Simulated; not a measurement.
# Magnetic state of Cu2SeO4 from several starts, part 2 of 2

A self-consistent run ends on one state, which hangs on the start. Several orders of Cu2SeO4 are therefore started and their energies compared.

Plane-wave spin-polarised DFT; first run at PBEsol with U = 6 eV on Cu d; each input names its own settings.

So far, largest site moment (μB): step 2 (start 1: ferro ++++++++) 0.650; step 3 (run 2 (antiferro ++−+−−+−)) 0.648; step 4 (order 3, typed as antiferro +−−−++−+) 0.636.

## 5. Order 4, typed as antiferro +−+−+−+−

The shells start from the occupation matrices of the lowest run so far, in the hope that the orders share one orbital state.

input.yaml

```yaml
crystal:
  lattice:
    - [6.9939661468, 0.0, 0.0]
    - [0.0, 5.93728289, 0.0]
    - [-6.6400588121, 0.0, 8.448531242]
  atoms:
    - { symbol: Cu, position: [0.49176833, 0.29589843, 0.24107872], spin: 1.0 }
    - { symbol: Cu, position: [0.50823167, 0.79589843, 0.25892128], spin: -1.0 }
    - { symbol: Cu, position: [0.50823167, 0.70410157, 0.75892128], spin: 1.0 }
    - { symbol: Cu, position: [0.0, 0.5, 0.5], spin: -1.0 }
    - { symbol: Cu, position: [0.0, 0.0, 0.0], spin: 1.0 }
    - { symbol: Cu, position: [0.5, 0.0, 0.0], spin: -1.0 }
    - { symbol: Cu, position: [0.5, 0.5, 0.5], spin: 1.0 }
    - { symbol: Cu, position: [0.49176833, 0.20410157, 0.74107872], spin: -1.0 }
[... 16 atom lines left out ...]
    - { symbol: O, position: [0.41338013, 0.56193626, 0.10135944] }
    - { symbol: O, position: [0.26197446, 0.78458607, 0.84216729] }
    - { symbol: O, position: [0.58661987, 0.43806374, 0.89864056] }
    - { symbol: O, position: [0.65438544, 0.53148445, 0.40138137] }
magnetization:
  spin_polarized: true
kpoints:
  mp_grid: { grid: [4, 4, 4] }
hamiltonian:
  xc: pbesol
  hubbard:
    occupation_matrices:
      a0_more:
        matrix:
          - [0.9963, 0.0001, 0.0015, 0.0018, -0.0002]
          - [0.0001, 0.9965, -0.0016, 0.0015, -0.0003]
          - [0.0015, -0.0016, 0.9904, -0.0006, -0.0014]
          - [0.0018, 0.0015, -0.0006, 0.9901, 0.0027]
          - [-0.0002, -0.0003, -0.0014, 0.0027, 0.9956]
      a0_less:
        matrix:
          - [0.9967, 0.0012, 0.0107, 0.0028, 0.0005]
          - [0.0012, 0.986, -0.0809, -0.0047, -0.007]
          - [0.0107, -0.0809, 0.4111, -0.0487, -0.0481]
          - [0.0028, -0.0047, -0.0487, 0.9845, -0.0007]
          - [0.0005, -0.007, -0.0481, -0.0007, 0.9923]
      a1_more:
        matrix:
          - [0.9963, 0.0001, -0.0015, 0.0018, 0.0002]
          - [0.0001, 0.9965, 0.0016, 0.0015, 0.0003]
          - [-0.0015, 0.0016, 0.9904, 0.0006, -0.0014]
          - [0.0018, 0.0015, 0.0006, 0.9901, -0.0027]
          - [0.0002, 0.0003, -0.0014, -0.0027, 0.9956]
      a1_less:
        matrix:
          - [0.9967, 0.0012, -0.0107, 0.0028, -0.0005]
          - [0.0012, 0.986, 0.0809, -0.0047, 0.007]
          - [-0.0107, 0.0809, 0.4111, 0.0487, -0.0481]
          - [0.0028, -0.0047, 0.0487, 0.9845, 0.0007]
          - [-0.0005, 0.007, -0.0481, 0.0007, 0.9923]
      a2_more:
        matrix:
          - [0.9966, 0.0001, 0.0014, 0.0018, -0.0002]
          - [0.0001, 0.9967, -0.0016, 0.0016, -0.0007]
          - [0.0014, -0.0016, 0.9894, -0.0015, -0.0013]
          - [0.0018, 0.0016, -0.0015, 0.9892, 0.0028]
          - [-0.0002, -0.0007, -0.0013, 0.0028, 0.996]
      a2_less:
        matrix:
          - [0.9964, 0.001, 0.009, 0.0027, 0.0003]
          - [0.001, 0.9865, -0.0774, -0.0061, -0.0057]
          - [0.009, -0.0774, 0.4221, -0.059, -0.0441]
          - [0.0027, -0.0061, -0.059, 0.9834, -0.0013]
          - [0.0003, -0.0057, -0.0441, -0.0013, 0.9922]
      a3_more:
        matrix:
          - [0.9944, -0.0034, 0.0044, 0.0001, 0.0006]
          - [-0.0034, 0.993, 0.0043, 0.0027, 0.0003]
          - [0.0044, 0.0043, 0.9876, 0.003, -0.0011]
          - [0.0001, 0.0027, 0.003, 0.9914, 0.0003]
          - [0.0006, 0.0003, -0.0011, 0.0003, 0.9961]
      a3_less:
        matrix:
          - [0.9922, -0.0101, -0.0004, 0.0127, -0.0035]
          - [-0.0101, 0.8721, -0.0787, 0.2026, -0.0698]
          - [-0.0004, -0.0787, 0.9278, 0.1434, -0.0505]
          - [0.0127, 0.2026, 0.1434, 0.6574, 0.1175]
          - [-0.0035, -0.0698, -0.0505, 0.1175, 0.9546]
      a4_more:
        matrix:
          - [0.9944, -0.0034, -0.0044, 0.0001, -0.0006]
          - [-0.0034, 0.993, -0.0043, 0.0027, -0.0003]
          - [-0.0044, -0.0043, 0.9876, -0.003, -0.0011]
          - [0.0001, 0.0027, -0.003, 0.9914, -0.0003]
          - [-0.0006, -0.0003, -0.0011, -0.0003, 0.9961]
      a4_less:
        matrix:
          - [0.9922, -0.0101, 0.0004, 0.0127, 0.0035]
          - [-0.0101, 0.8721, 0.0787, 0.2026, 0.0698]
          - [0.0004, 0.0787, 0.9278, -0.1434, -0.0505]
          - [0.0127, 0.2026, -0.1434, 0.6574, -0.1175]
          - [0.0035, 0.0698, -0.0505, -0.1175, 0.9546]
      a5_more:
        matrix:
          - [0.9959, 0.0018, 0.0014, 0.002, -0.0005]
          - [0.0018, 0.9932, 0.0013, -0.0044, 0.0003]
          - [0.0014, 0.0013, 0.9854, 0.0028, 0.0028]
          - [0.002, -0.0044, 0.0028, 0.9924, -0.0007]
          - [-0.0005, 0.0003, 0.0028, -0.0007, 0.9961]
      a5_less:
        matrix:
          - [0.9612, 0.0815, 0.0512, 0.0826, -0.0419]
          - [0.0815, 0.7956, -0.1196, -0.2001, 0.1018]
          - [0.0512, -0.1196, 0.9091, -0.1171, 0.0658]
          - [0.0826, -0.2001, -0.1171, 0.7979, 0.0999]
          - [-0.0419, 0.1018, 0.0658, 0.0999, 0.9434]
      a6_more:
        matrix:
          - [0.9959, 0.0018, -0.0014, 0.002, 0.0005]
          - [0.0018, 0.9932, -0.0013, -0.0044, -0.0003]
          - [-0.0014, -0.0013, 0.9854, -0.0028, 0.0028]
          - [0.002, -0.0044, -0.0028, 0.9924, 0.0007]
          - [0.0005, -0.0003, 0.0028, 0.0007, 0.9961]
      a6_less:
        matrix:
          - [0.9612, 0.0815, -0.0512, 0.0826, 0.0419]
          - [0.0815, 0.7956, 0.1196, -0.2001, -0.1018]
          - [-0.0512, 0.1196, 0.9091, 0.1171, 0.0658]
          - [0.0826, -0.2001, 0.1171, 0.7979, -0.0999]
          - [0.0419, -0.1018, 0.0658, -0.0999, 0.9434]
      a7_more:
        matrix:
          - [0.9966, 0.0001, -0.0014, 0.0018, 0.0002]
          - [0.0001, 0.9967, 0.0016, 0.0016, 0.0007]
          - [-0.0014, 0.0016, 0.9894, 0.0015, -0.0013]
          - [0.0018, 0.0016, 0.0015, 0.9892, -0.0028]
          - [0.0002, 0.0007, -0.0013, -0.0028, 0.996]
      a7_less:
        matrix:
          - [0.9964, 0.001, -0.009, 0.0027, -0.0003]
          - [0.001, 0.9865, 0.0774, -0.0061, 0.0057]
          - [-0.009, 0.0774, 0.4221, 0.059, -0.0441]
          - [0.0027, -0.0061, 0.059, 0.9834, 0.0013]
          - [-0.0003, 0.0057, -0.0441, 0.0013, 0.9922]
    sites:
      - { site: 0, l: d, u_eff: 6.0, starting_ns: [{ spin: up, occupation_matrix: a0_more }, { spin: down, occupation_matrix: a0_less }] }
      - { site: 1, l: d, u_eff: 6.0, starting_ns: [{ spin: up, occupation_matrix: a1_less }, { spin: down, occupation_matrix: a1_more }] }
      - { site: 2, l: d, u_eff: 6.0, starting_ns: [{ spin: up, occupation_matrix: a2_more }, { spin: down, occupation_matrix: a2_less }] }
      - { site: 3, l: d, u_eff: 6.0, starting_ns: [{ spin: up, occupation_matrix: a3_less }, { spin: down, occupation_matrix: a3_more }] }
      - { site: 4, l: d, u_eff: 6.0, starting_ns: [{ spin: up, occupation_matrix: a4_more }, { spin: down, occupation_matrix: a4_less }] }
      - { site: 5, l: d, u_eff: 6.0, starting_ns: [{ spin: up, occupation_matrix: a5_less }, { spin: down, occupation_matrix: a5_more }] }
      - { site: 6, l: d, u_eff: 6.0, starting_ns: [{ spin: up, occupation_matrix: a6_more }, { spin: down, occupation_matrix: a6_less }] }
      - { site: 7, l: d, u_eff: 6.0, starting_ns: [{ spin: up, occupation_matrix: a7_less }, { spin: down, occupation_matrix: a7_more }] }
scf:
  occupations: { method: fermi_dirac, width: 0.02 }
  lower_state_search: "off"
checkpoint:
  write: ground.run
  compress: false
  write_wavefunctions: false
  write_every: 100000
```

Command:

```
$ dft run input.yaml --threads 32 --pin off --max-ram 92160MiB --backend cuda --events-out ev --progress --plain --runs-dir out --max-vram 78GiB
```

Run time: 7.8 s. Hardware: 1 × NVIDIA GB200 with 32 threads of Arm Neoverse V2, shared host; peak memory 1.8 GiB.

The run ends antiferromagnetic, with moments up to 0.633 μB, 1.31 meV an atom below the first run in free energy.

## 6. Order 5, typed as antiferro ++−−−+−+

The shells start from the occupation matrices of the lowest run so far, in the hope that the orders share one orbital state.

Changes to input.yaml since step 5:

```diff
@@ -7,9 +7,9 @@
     - { symbol: Cu, position: [0.49176833, 0.29589843, 0.24107872], spin: 1.0 }
-    - { symbol: Cu, position: [0.50823167, 0.79589843, 0.25892128], spin: -1.0 }
-    - { symbol: Cu, position: [0.50823167, 0.70410157, 0.75892128], spin: 1.0 }
+    - { symbol: Cu, position: [0.50823167, 0.79589843, 0.25892128], spin: 1.0 }
+    - { symbol: Cu, position: [0.50823167, 0.70410157, 0.75892128], spin: -1.0 }
     - { symbol: Cu, position: [0.0, 0.5, 0.5], spin: -1.0 }
-    - { symbol: Cu, position: [0.0, 0.0, 0.0], spin: 1.0 }
-    - { symbol: Cu, position: [0.5, 0.0, 0.0], spin: -1.0 }
-    - { symbol: Cu, position: [0.5, 0.5, 0.5], spin: 1.0 }
-    - { symbol: Cu, position: [0.49176833, 0.20410157, 0.74107872], spin: -1.0 }
+    - { symbol: Cu, position: [0.0, 0.0, 0.0], spin: -1.0 }
+    - { symbol: Cu, position: [0.5, 0.0, 0.0], spin: 1.0 }
+    - { symbol: Cu, position: [0.5, 0.5, 0.5], spin: -1.0 }
+    - { symbol: Cu, position: [0.49176833, 0.20410157, 0.74107872], spin: 1.0 }
     - { symbol: Se, position: [0.834201, 0.07470642, 0.59911622] }
@@ -156,9 +156,9 @@
       - { site: 0, l: d, u_eff: 6.0, starting_ns: [{ spin: up, occupation_matrix: a0_more }, { spin: down, occupation_matrix: a0_less }] }
-      - { site: 1, l: d, u_eff: 6.0, starting_ns: [{ spin: up, occupation_matrix: a1_less }, { spin: down, occupation_matrix: a1_more }] }
-      - { site: 2, l: d, u_eff: 6.0, starting_ns: [{ spin: up, occupation_matrix: a2_more }, { spin: down, occupation_matrix: a2_less }] }
+      - { site: 1, l: d, u_eff: 6.0, starting_ns: [{ spin: up, occupation_matrix: a1_more }, { spin: down, occupation_matrix: a1_less }] }
+      - { site: 2, l: d, u_eff: 6.0, starting_ns: [{ spin: up, occupation_matrix: a2_less }, { spin: down, occupation_matrix: a2_more }] }
       - { site: 3, l: d, u_eff: 6.0, starting_ns: [{ spin: up, occupation_matrix: a3_less }, { spin: down, occupation_matrix: a3_more }] }
-      - { site: 4, l: d, u_eff: 6.0, starting_ns: [{ spin: up, occupation_matrix: a4_more }, { spin: down, occupation_matrix: a4_less }] }
-      - { site: 5, l: d, u_eff: 6.0, starting_ns: [{ spin: up, occupation_matrix: a5_less }, { spin: down, occupation_matrix: a5_more }] }
-      - { site: 6, l: d, u_eff: 6.0, starting_ns: [{ spin: up, occupation_matrix: a6_more }, { spin: down, occupation_matrix: a6_less }] }
-      - { site: 7, l: d, u_eff: 6.0, starting_ns: [{ spin: up, occupation_matrix: a7_less }, { spin: down, occupation_matrix: a7_more }] }
+      - { site: 4, l: d, u_eff: 6.0, starting_ns: [{ spin: up, occupation_matrix: a4_less }, { spin: down, occupation_matrix: a4_more }] }
+      - { site: 5, l: d, u_eff: 6.0, starting_ns: [{ spin: up, occupation_matrix: a5_more }, { spin: down, occupation_matrix: a5_less }] }
+      - { site: 6, l: d, u_eff: 6.0, starting_ns: [{ spin: up, occupation_matrix: a6_less }, { spin: down, occupation_matrix: a6_more }] }
+      - { site: 7, l: d, u_eff: 6.0, starting_ns: [{ spin: up, occupation_matrix: a7_more }, { spin: down, occupation_matrix: a7_less }] }
 scf:
```

Wall time 11 s (1 × NVIDIA GB200 with 32 threads); peak memory 1.8 GiB.

The run ends antiferromagnetic, with moments up to 0.638 μB, 1.33 meV an atom below the first run in free energy.

## 7. Order 6, typed as ferro ++++++++

The same order again, its shells started from the orbital state of the lowest run.

Changes to input.yaml since step 6:

```diff
@@ -8,7 +8,7 @@
     - { symbol: Cu, position: [0.50823167, 0.79589843, 0.25892128], spin: 1.0 }
-    - { symbol: Cu, position: [0.50823167, 0.70410157, 0.75892128], spin: -1.0 }
-    - { symbol: Cu, position: [0.0, 0.5, 0.5], spin: -1.0 }
-    - { symbol: Cu, position: [0.0, 0.0, 0.0], spin: -1.0 }
+    - { symbol: Cu, position: [0.50823167, 0.70410157, 0.75892128], spin: 1.0 }
+    - { symbol: Cu, position: [0.0, 0.5, 0.5], spin: 1.0 }
+    - { symbol: Cu, position: [0.0, 0.0, 0.0], spin: 1.0 }
     - { symbol: Cu, position: [0.5, 0.0, 0.0], spin: 1.0 }
-    - { symbol: Cu, position: [0.5, 0.5, 0.5], spin: -1.0 }
+    - { symbol: Cu, position: [0.5, 0.5, 0.5], spin: 1.0 }
     - { symbol: Cu, position: [0.49176833, 0.20410157, 0.74107872], spin: 1.0 }
@@ -157,7 +157,7 @@
       - { site: 1, l: d, u_eff: 6.0, starting_ns: [{ spin: up, occupation_matrix: a1_more }, { spin: down, occupation_matrix: a1_less }] }
-      - { site: 2, l: d, u_eff: 6.0, starting_ns: [{ spin: up, occupation_matrix: a2_less }, { spin: down, occupation_matrix: a2_more }] }
-      - { site: 3, l: d, u_eff: 6.0, starting_ns: [{ spin: up, occupation_matrix: a3_less }, { spin: down, occupation_matrix: a3_more }] }
-      - { site: 4, l: d, u_eff: 6.0, starting_ns: [{ spin: up, occupation_matrix: a4_less }, { spin: down, occupation_matrix: a4_more }] }
+      - { site: 2, l: d, u_eff: 6.0, starting_ns: [{ spin: up, occupation_matrix: a2_more }, { spin: down, occupation_matrix: a2_less }] }
+      - { site: 3, l: d, u_eff: 6.0, starting_ns: [{ spin: up, occupation_matrix: a3_more }, { spin: down, occupation_matrix: a3_less }] }
+      - { site: 4, l: d, u_eff: 6.0, starting_ns: [{ spin: up, occupation_matrix: a4_more }, { spin: down, occupation_matrix: a4_less }] }
       - { site: 5, l: d, u_eff: 6.0, starting_ns: [{ spin: up, occupation_matrix: a5_more }, { spin: down, occupation_matrix: a5_less }] }
-      - { site: 6, l: d, u_eff: 6.0, starting_ns: [{ spin: up, occupation_matrix: a6_less }, { spin: down, occupation_matrix: a6_more }] }
+      - { site: 6, l: d, u_eff: 6.0, starting_ns: [{ spin: up, occupation_matrix: a6_more }, { spin: down, occupation_matrix: a6_less }] }
       - { site: 7, l: d, u_eff: 6.0, starting_ns: [{ spin: up, occupation_matrix: a7_more }, { spin: down, occupation_matrix: a7_less }] }
```

The job ended after 4.8 s (1 × NVIDIA GB200 with 32 threads; peak memory 1.8 GiB; 45 s of CPU time).

The run ends ferromagnetic, with moments up to 0.650 μB.

It ends on the same state as the earlier run of this order.

## 8. Order 7, typed as antiferro ++−+−−+−

The same order again, its shells started from the orbital state of the lowest run.

Changes to input.yaml since step 7:

```diff
@@ -8,8 +8,8 @@
     - { symbol: Cu, position: [0.50823167, 0.79589843, 0.25892128], spin: 1.0 }
-    - { symbol: Cu, position: [0.50823167, 0.70410157, 0.75892128], spin: 1.0 }
+    - { symbol: Cu, position: [0.50823167, 0.70410157, 0.75892128], spin: -1.0 }
     - { symbol: Cu, position: [0.0, 0.5, 0.5], spin: 1.0 }
-    - { symbol: Cu, position: [0.0, 0.0, 0.0], spin: 1.0 }
-    - { symbol: Cu, position: [0.5, 0.0, 0.0], spin: 1.0 }
+    - { symbol: Cu, position: [0.0, 0.0, 0.0], spin: -1.0 }
+    - { symbol: Cu, position: [0.5, 0.0, 0.0], spin: -1.0 }
     - { symbol: Cu, position: [0.5, 0.5, 0.5], spin: 1.0 }
-    - { symbol: Cu, position: [0.49176833, 0.20410157, 0.74107872], spin: 1.0 }
+    - { symbol: Cu, position: [0.49176833, 0.20410157, 0.74107872], spin: -1.0 }
     - { symbol: Se, position: [0.834201, 0.07470642, 0.59911622] }
@@ -157,8 +157,8 @@
       - { site: 1, l: d, u_eff: 6.0, starting_ns: [{ spin: up, occupation_matrix: a1_more }, { spin: down, occupation_matrix: a1_less }] }
-      - { site: 2, l: d, u_eff: 6.0, starting_ns: [{ spin: up, occupation_matrix: a2_more }, { spin: down, occupation_matrix: a2_less }] }
+      - { site: 2, l: d, u_eff: 6.0, starting_ns: [{ spin: up, occupation_matrix: a2_less }, { spin: down, occupation_matrix: a2_more }] }
       - { site: 3, l: d, u_eff: 6.0, starting_ns: [{ spin: up, occupation_matrix: a3_more }, { spin: down, occupation_matrix: a3_less }] }
-      - { site: 4, l: d, u_eff: 6.0, starting_ns: [{ spin: up, occupation_matrix: a4_more }, { spin: down, occupation_matrix: a4_less }] }
-      - { site: 5, l: d, u_eff: 6.0, starting_ns: [{ spin: up, occupation_matrix: a5_more }, { spin: down, occupation_matrix: a5_less }] }
+      - { site: 4, l: d, u_eff: 6.0, starting_ns: [{ spin: up, occupation_matrix: a4_less }, { spin: down, occupation_matrix: a4_more }] }
+      - { site: 5, l: d, u_eff: 6.0, starting_ns: [{ spin: up, occupation_matrix: a5_less }, { spin: down, occupation_matrix: a5_more }] }
       - { site: 6, l: d, u_eff: 6.0, starting_ns: [{ spin: up, occupation_matrix: a6_more }, { spin: down, occupation_matrix: a6_less }] }
-      - { site: 7, l: d, u_eff: 6.0, starting_ns: [{ spin: up, occupation_matrix: a7_more }, { spin: down, occupation_matrix: a7_less }] }
+      - { site: 7, l: d, u_eff: 6.0, starting_ns: [{ spin: up, occupation_matrix: a7_less }, { spin: down, occupation_matrix: a7_more }] }
 scf:
```

Wall time 10 s (1 × NVIDIA GB200 with 32 threads); peak memory 1.8 GiB; 72 s of CPU time.

The run ends antiferromagnetic, with moments up to 0.648 μB, 0.415 meV an atom above the first run in free energy.

It ends on the same state as the earlier run of this order.

## 9. Ranking

Lowest of the starts tried; no proof of the ground state. Ranking, by row:

| typed order | final state | order kept | energy over the lowest (meV an atom) | energy (meV a magnetic atom) | largest moment (μB) | net moment (μB a cell) | atoms |
| --- | --- | --- | --- | --- | --- | --- | --- |
| antiferro +---++-+ | antiferromagnetic | yes | 0 | 0 | 0.636 | 0 | 28 |
| antiferro ++---+-+ | antiferromagnetic | yes | 0.052 | 0.184 | 0.638 | 0 | 28 |
| antiferro +-+-+-+- | antiferromagnetic | yes | 0.081 | 0.284 | 0.633 | 0 | 28 |
| ferro ++++++++ | ferromagnetic | yes | 1.387 | 4.854 | 0.65 | 8 | 28 |
| antiferro ++-+--+- | antiferromagnetic | yes | 1.802 | 6.308 | 0.648 | 0 | 28 |

## 10. Do the couplings give these energies?

Couplings from a run on the lowest state (constrained moments), the nearest shells, then any above a tenth of the largest J:

| pair | distance (Å) | mean J (meV) | range within the shell (meV) |
| --- | --- | --- | --- |
| Cu–Cu | 2.97 | -3.19 | 0.43 |
| Cu–Cu | 3.00 | 2.94 | 0.022 |
| Cu–Cu | 3.10 | 2.93 | 0.12 |
| Cu–Cu | 3.16 | -1.28 | 0.061 |
| Cu–Cu | 3.26 | -3.00 | 0.039 |
| Cu–Cu | 3.50 | -1.07 | 0.011 |
| Cu–Cu | 4.94 | 0.342 | 0.037 |
| Cu–Cu | 5.00 | -0.00873 | 0.011 |
| Cu–Cu | 5.94 | -0.309 | 0.61 |

With E = −Σ J e·e over ordered pairs, summed pair by pair out to 7.98 Å, the orders cost (meV a magnetic atom):

| typed order | self-consistent | from the couplings |
| --- | --- | --- |
| antiferro +---++-+ | 0.0 | 0.0 |
| antiferro ++---+-+ | 0.2 | 0.5 |
| antiferro +-+-+-+- | 0.3 | 0.2 |
| ferro ++++++++ | 4.9 | 5.3 |
| antiferro ++-+--+- | 6.3 | 6.5 |

## 11. Summary of results

| Item | Value |
| --- | --- |
| lowest state found | antiferromagnetic (typed antiferro +−−−++−+) |
| largest site moment in that state | 0.636 μB |
| net moment a cell in that state | 0 μB |
| next state | antiferromagnetic, 0.184 meV a magnetic atom higher |

**Reading.** Of the runs that finished, the antiferromagnetic state from the start «antiferro +−−−++−+» lies lowest, with moments up to 0.636 μB, 0.18 meV a magnetic atom below the next, another antiferromagnetic state. The two lowest states lie so close that the mesh, the functional or spin–orbit coupling could swap them. The moments on Cu change by no more than 4 % between the orders, so they keep their size. A coupling run on the lowest state with moments reads a negative rotation (-112 meV a cell at q = (-0.50, 0.00, 0.00) of its cell, a point of a coarse mesh), so another order, collinear or not, may lie lower; for orders in the ranking the self-consistent energies outweigh this reading. The couplings rank the orders otherwise than the self-consistent runs; why was not tested.

To bear in mind: Only 5 distinct end states were reached, which is no proof of the ground state: further patterns and wavevectors are not in the ranking. The cell is a computed entry of a database, at its computed volume; whether it is the phase that this substance takes at low temperature was not checked, so the results belong to this structure alone. The program's own search for lower states was off in the run that this rests on.

[Logs and program files are shortened in this print: banners, set-up blocks, solver, clock and traceback lines can be left out without a mark of their own.]

[Logs are printed without paths, hosts, clocks, repeated set-up lines and the standing remarks that a program may print on its own settings, such as how far it seeks lower states.]

[Hosts, paths, dates, database ids (printed as entryN), source tags and the programs' standing remarks are cut or masked in the printed files.]

[Where a cell is said to come from a database of computed structures, the database is the Materials Project.]
